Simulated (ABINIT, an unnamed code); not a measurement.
# PbI2 (P-3m1): G0W0 with ABINIT, start to end, part 3 of 3

How does a plane-wave GW calculation on PbI2 (P-3m1) run from the first input to the gap?

ABINIT 10.8.3; PBE and many-body steps on it, plane waves. Known limits of the many-body steps: not at the basis limit; no spin-orbit coupling; coarse k mesh.

So far. Step 3 (Bands along the symmetry lines): The gap is 2.233 eV, as in the run before at this level. Step 4 (Empty states on the mesh, 3×3×2 mesh, 229 bands): On this mesh the gap is 2.233 eV.

## (5) Screening, 3×3×2 mesh, 209 bands, screening to 119.7 eV

The RPA dielectric matrix is built and inverted for each q.

This step: RPA screening on PBE, plane waves, norm-conserving pseudopotentials.

The input, run.abi:

```
acell 3*1.0 Angstrom
rprim 
  4.554999999978 0.000000000005 0.000000000000
  -2.277499999993 3.944745714217 0.000000000000
  0.000000000000 0.000000000000 6.977000000000
ntypat 2
znucl 82 53
natom 3
typat 1 2 2
xred 
  0.000000000000 0.000000000000 0.000000000000
  0.333333333333 0.666666666667 0.265000000000
  0.666666666667 0.333333333333 0.735000000000
pp_dirpath "pseudos"
pseudos "Pb.upf, I.upf"
ecut 34
ngkpt 3 3 2
nshiftk 1
shiftk 0 0 0
kptopt 1
chksymbreak 0
istwfk *1
occopt 1
irdwfk 1
optdriver 3
nband 209
ecuteps 4.4
inclvkb 2
awtr 1
symchi 1
indata_prefix "in"
outdata_prefix "out"
tmpdata_prefix "tmp"
```

Launch:

```sh
> OMP_NUM_THREADS=1 mpirun -n 4 abinit run.abi > log
```

Numbers of over 12 decimals in the logs are rounded to 6 here.

The log of the run:

```text
.Version 10.8.3 of ABINIT. v10.8.2 released Aug 2026.

 Symmetries : space group P-3 m 1 (#164); Bravais hP (primitive hexag.)
[... echo of the input left out ...]
== DATASET  1 ==================================================================
-   mpi_nproc: 4, omp_nthreads: 1 (-1 if OMP is not activated)

--- !DatasetInfo
iteration_state: {dtset: 1, }
dimensions: {natom: 3, nkpt: 6, mband: 209, nsppol: 1, nspinor: 1, nspden: 1, mpw: 8051, }
cutoff_energies: {ecut:  34.0, pawecutdg:  -1.0, }
electrons: {nelect:   7.20000000E+01, charge:   0.00000000E+00, occopt:   1.00000000E+00, tsmear:   1.00000000E-02, }

 SCREENING: Calculation of the susceptibility and dielectric matrices

 Based on a program developped by R.W. Godby, V. Olevano, G. Onida, and L. Reining.
 Incorporated in ABINIT by V. Olevano, G.-M. Rignanese, and M. Torrent.
.Using double precision arithmetic ; gwpc =  8

[... cell and pseudopotentials left out ...]
--------------------------------------------------------------------------------

 ==== K-mesh for the wavefunctions ====
 Number of points in the irreducible wedge :     6
[... list of points left out ...]
 Together with 12 symmetry operations and time-reversal symmetry
 yields    18 points in the full Brillouin Zone.

 ==== Q-mesh for the screening function ====
 Number of points in the irreducible wedge :     6
[... list of points left out ...]
 Together with 12 symmetry operations and time-reversal symmetry
 yields    18 points in the full Brillouin Zone.

 setmesh: FFT mesh size selected  =    27x   27x   48
          total number of points  =        34992

 vcoul_init : cutoff-mode = AUXILIARY_FUNCTION
 q-points for optical limit:   1
     1)      0.000010    0.000020    0.000030

- screening: taking advantage of time-reversal symmetry
- Maximum band index for partially occupied states nbvw = 36
- Remaining bands to be divided among processors   nbcw = 173
- Number of bands treated by each node ~43

 Number of electrons calculated from density =   72.0000; Expected =   72.0000
 average of density, n =  0.085106
 r_s =    1.4103
 omega_plasma =   28.1407 [eV]

 calculating chi0 at frequencies [eV] :
  1    0.000000E+00    0.000000E+00
  2    0.000000E+00    2.814074E+01

--------------------------------------------------------------------------------
  q-point number  1        q = ( 0.000000, 0.000000, 0.000000) [r.l.u.]
--------------------------------------------------------------------------------
[... chi0 elements left out ...]
 For q-point:  0.000010 0.000020 0.000030
  dielectric constant =   6.0835
  dielectric constant without local fields =   7.5503

  Average fulfillment of the sum rule on Im[epsilon] for q-point    1 :     66.77  [%]
[... wings left out ...]
  q-point number  2        q = ( 0.333333, 0.000000, 0.000000) [r.l.u.]
--------------------------------------------------------------------------------
[... chi0 elements left out ...]
  Average fulfillment of the sum rule on Im[epsilon] for q-point    2 :     71.29  [%]

 [... 4 further q-points ...]
```

Numbers from this step:

| Quantity | Value |
| --- | --- |
| ε∞ with local fields, on this mesh, along the program's q direction | 6.083 |
| the same without local fields | 7.550 |
| plasma frequency | 28.14 eV |
| plane waves in the screening matrix | 379 |

Local fields lower ε∞ by 19 %. On a Γ-centred mesh this coarse the value itself is usually too large, while a short band sum pulls it down.

## (6) Self-energy, 3×3×2 mesh, 209 bands, screening to 119.7 eV

The self-energy is evaluated for the states that the input lists, and the levels follow from it, in one-shot runs by the linearised quasiparticle equation.

This step: G0W0 on PBE, plane waves, norm-conserving pseudopotentials.

Edit run.abi of step 5 so:

```diff
@@ -24,8 +24,17 @@
 irdwfk 1
-optdriver 3
+optdriver 4
 nband 209
+gwcalctyp 0
+ecutsigx 34
+symsigma 1
+nkptgw 2
+kptgw 
+  0.0000000000 0.0000000000 0.5000000000
+  0.0000000000 0.0000000000 0.0000000000
+bdgw 
+  34 39
+  34 39
 ecuteps 4.4
-inclvkb 2
-awtr 1
-symchi 1
+irdscr 1
+ppmodel 1
 indata_prefix "in"
```

The log of the run:

```text
.Version 10.8.3 of ABINIT. v10.8.2 released Aug 2026.

 Symmetries : space group P-3 m 1 (#164); Bravais hP (primitive hexag.)
[... echo of the input left out ...]
== DATASET  1 ==================================================================
-   mpi_nproc: 4, omp_nthreads: 1 (-1 if OMP is not activated)

--- !DatasetInfo
iteration_state: {dtset: 1, }
dimensions: {natom: 3, nkpt: 6, mband: 209, nsppol: 1, nspinor: 1, nspden: 1, mpw: 8051, }
cutoff_energies: {ecut:  34.0, pawecutdg:  -1.0, }
electrons: {nelect:   7.20000000E+01, charge:   0.00000000E+00, occopt:   1.00000000E+00, tsmear:   1.00000000E-02, }

 SIGMA: Calculation of the GW corrections

 Based on a program developped by R.W. Godby, V. Olevano, G. Onida, and L. Reining.
 Incorporated in ABINIT by V. Olevano, G.-M. Rignanese, and M. Torrent.
.Using double precision arithmetic ; gwpc =  8

[... cell and pseudopotentials left out ...]
--------------------------------------------------------------------------------

 ==== K-mesh for the wavefunctions ====
 Number of points in the irreducible wedge :     6
[... list of points left out ...]
 Together with 12 symmetry operations and time-reversal symmetry
 yields    18 points in the full Brillouin Zone.

 ==== Q-mesh for screening function ====
 Number of points in the irreducible wedge :     6
[... list of points left out ...]
 Together with 12 symmetry operations and time-reversal symmetry
 yields    18 points in the full Brillouin Zone.

 vcoul_init : cutoff-mode = AUXILIARY_FUNCTION
 q-points for optical limit:   1
     1)      0.000010    0.000020    0.000030
 setmesh: FFT mesh size selected  =    40x   40x   72
          total number of points  =       115200

 Number of electrons calculated from density =   72.0000; Expected =   72.0000
 average of density, n =  0.085106
 r_s =    1.4103
 omega_plasma =   28.1407 [eV]

 === KS Band Gaps ===
  >>>> For spin  1
   Minimum direct gap =   2.2328 [eV], located at k-point      :   0.0000  0.0000  0.5000
   Fundamental gap    =   2.2328 [eV], Top of valence bands at :   0.0000  0.0000  0.5000
                                       Bottom of conduction at :   0.0000  0.0000  0.5000
 SIGMA fundamental parameters:
 PLASMON POLE MODEL  1
 number of plane-waves for SigmaX                 8051
 number of plane-waves for SigmaC and W            379
 number of plane-waves for wavefunctions          8051
 number of bands                                   209
 number of independent spin polarizations            1
 number of spinorial components                      1
 number of k-points in IBZ                           6
 number of q-points in IBZ                           6
 number of symmetry operations                      12
 number of k-points in BZ                           18
 number of q-points in BZ                           18
 number of frequencies for dSigma/dE                 9
 frequency step for dSigma/dE [eV]                0.25
 number of omega for Sigma on real axis              0
 max omega for Sigma on real axis  [eV]           0.00
 zcut for avoiding poles [eV]                     0.10

 EPSILON^-1 parameters (SCR file):
 dimension of the eps^-1 matrix on file            379
 dimension of the eps^-1 matrix used               379
 number of plane-waves for wavefunctions          8051
 number of bands                                   209
 number of q-points in IBZ                           6
 number of frequencies                               2
 number of real frequencies                          1
 number of imag frequencies                          1

 matrix elements of self-energy operator (all in [eV])

 Perturbative Calculation

--- !SelfEnergy_ee
iteration_state: {dtset: 1, }
kpoint     : [   0.000,    0.000,    0.500, ]
spin       : 1
KS_gap     :    2.233
QP_gap     :    3.042
Delta_QP_KS:    0.809
data: !SigmaeeData |
     Band     E0 <VxcDFT>   SigX SigC(E0)      Z dSigC/dE  Sig(E)    E-E0       E
       34   3.210 -13.620 -16.287   1.848   0.797  -0.255 -14.272  -0.652   2.558
       35   3.210 -13.620 -16.287   1.848   0.797  -0.255 -14.272  -0.652   2.558
       36   3.967 -13.940 -15.801   1.277   0.804  -0.244 -14.409  -0.470   3.498
       37   6.200  -9.975  -6.274  -3.289   0.825  -0.212  -9.635   0.340   6.540
       38   7.162 -10.947  -7.105  -3.267   0.820  -0.220 -10.476   0.471   7.633
       39   7.162 -10.947  -7.105  -3.267   0.820  -0.220 -10.476   0.471   7.633

--- !SelfEnergy_ee
iteration_state: {dtset: 1, }
kpoint     : [   0.000,    0.000,    0.000, ]
spin       : 1
KS_gap     :    3.191
QP_gap     :    4.145
Delta_QP_KS:    0.953
data: !SigmaeeData |
     Band     E0 <VxcDFT>   SigX SigC(E0)      Z dSigC/dE  Sig(E)    E-E0       E
       34   3.034 -13.447 -16.195   1.896   0.796  -0.256 -14.125  -0.678   2.356
       35   3.034 -13.447 -16.195   1.896   0.796  -0.256 -14.125  -0.678   2.356
       36   3.254 -13.538 -16.049   1.770   0.797  -0.255 -14.128  -0.590   2.664
       37   6.446 -10.164  -6.464  -3.259   0.823  -0.216  -9.801   0.363   6.809
       38   7.345 -11.219  -7.298  -3.308   0.817  -0.224 -10.718   0.501   7.846
       39   7.345 -11.219  -7.298  -3.308   0.817  -0.224 -10.718   0.501   7.846

== END DATASET(S) ==============================================================
================================================================================

 -outvars: echo values of variables after computation  --------
           etotal      0.0000000000E+00
            nband         209
             nkpt           6
          spgroup         164
 [... the other variables as echoed above ...]

 Calculation completed.
```

This step gave:

```
G0W0 gap on the points computed              : 3.042 eV
starting gap on the mesh                     : 2.233 eV
k of the valence top                         : 0, 0, 0.5
k of the conduction bottom                   : 0, 0, 0.5
Z at the valence top                         : 0.804
Z at the conduction bottom                   : 0.825
least direct G0W0 gap on the computed points : 3.042 eV
```

The gap on the mesh goes from 2.23 eV to 3.04 eV, a correction of +0.81 eV.

Limits: finite bands, cutoff and mesh; no spin-orbit coupling; coarse k mesh. v1 is the top filled band, c1 the lowest empty one. Levels before and after the correction, in eV, zero at the valence-band top of each column:

```csv
,conduction bottom,valence top
Kohn-Sham,2.23,0.00
G0W0,3.04,0.00
```

```csv
,level,energy (eV)
Kohn-Sham,(0 0 0.5) v3-v2,-0.757
Kohn-Sham,(0 0 0.5) v1,0.000
Kohn-Sham,(0 0 0.5) c1,2.233
Kohn-Sham,(0 0 0.5) c2-c3,3.194
G0W0,(0 0 0.5) v3-v2,-0.940
G0W0,(0 0 0.5) v1,0.000
G0W0,(0 0 0.5) c1,3.042
G0W0,(0 0 0.5) c2-c3,4.135
```

## (8) Summary of results

```yaml
pbe_gap: 2.23 eV, direct
g0w0_gap_on_the_mesh: 3.04 eV
gw_settings: 3×3×2 mesh, 209 bands, screening to 119.7 eV, Godby-Needs plasmon pole
known_limits: not at the basis limit; no spin-orbit coupling; coarse k mesh
```

In words: G0W0 moves the gap on the mesh from 2.23 eV to 3.04 eV (+0.81 eV), with Z of 0.80 and 0.82 at the edges. Local fields lower the RPA ε∞ on this mesh from 7.55 to 6.08; a Γ-centred mesh this coarse tends to raise both, most where the direct gap is narrow, while a short band sum lowers them. Only 2 of the mesh's irreducible points were corrected, so a valley elsewhere could overtake. Bands and cutoff are finite, so the gap is not at the basis limit. The miss can reach some tenths of an eV and take either sign; the mesh is an error of its own. In the G0W0 run levels were corrected at 2 k points alone, so a gap called «on the mesh» is the least over those, and an edge elsewhere would be missed. The 3×3×2 mesh is coarse for this cell, which bears on the long-range parts of exchange and screening. Where an edge is built on 6p states of lead, bismuth or thallium, scalar-relativistic gaps usually stand too wide, by a few tenths to over one eV. The many-body steps are scalar-relativistic: spin-orbit coupling is not in them.

[Paths, hosts, dates, memory and timing lines, banners, echoed tables and standing remarks are left out of the program output.]

[Logs are printed without paths, hosts, clocks, repeated set-up lines and the standing remarks that a program may print on its own settings, such as how far it seeks lower states.]

[Runs of the session that timed out or met a known fault of the program may be left out.]

[Hosts, paths, dates, database ids (printed as entryN), source tags and the programs' standing remarks are cut or masked in the printed files.]

[G0W0 gaps are taken among the corrected bands and points alone; a level outside them can change the order at an edge.]

[Where the unnamed code stands beside ABINIT at settings called matched, ABINIT's density can come from a denser mesh and the files from another edition; pairs whose starting gaps differed by over 0.03 eV were left out, so agreement reads better than it is.]
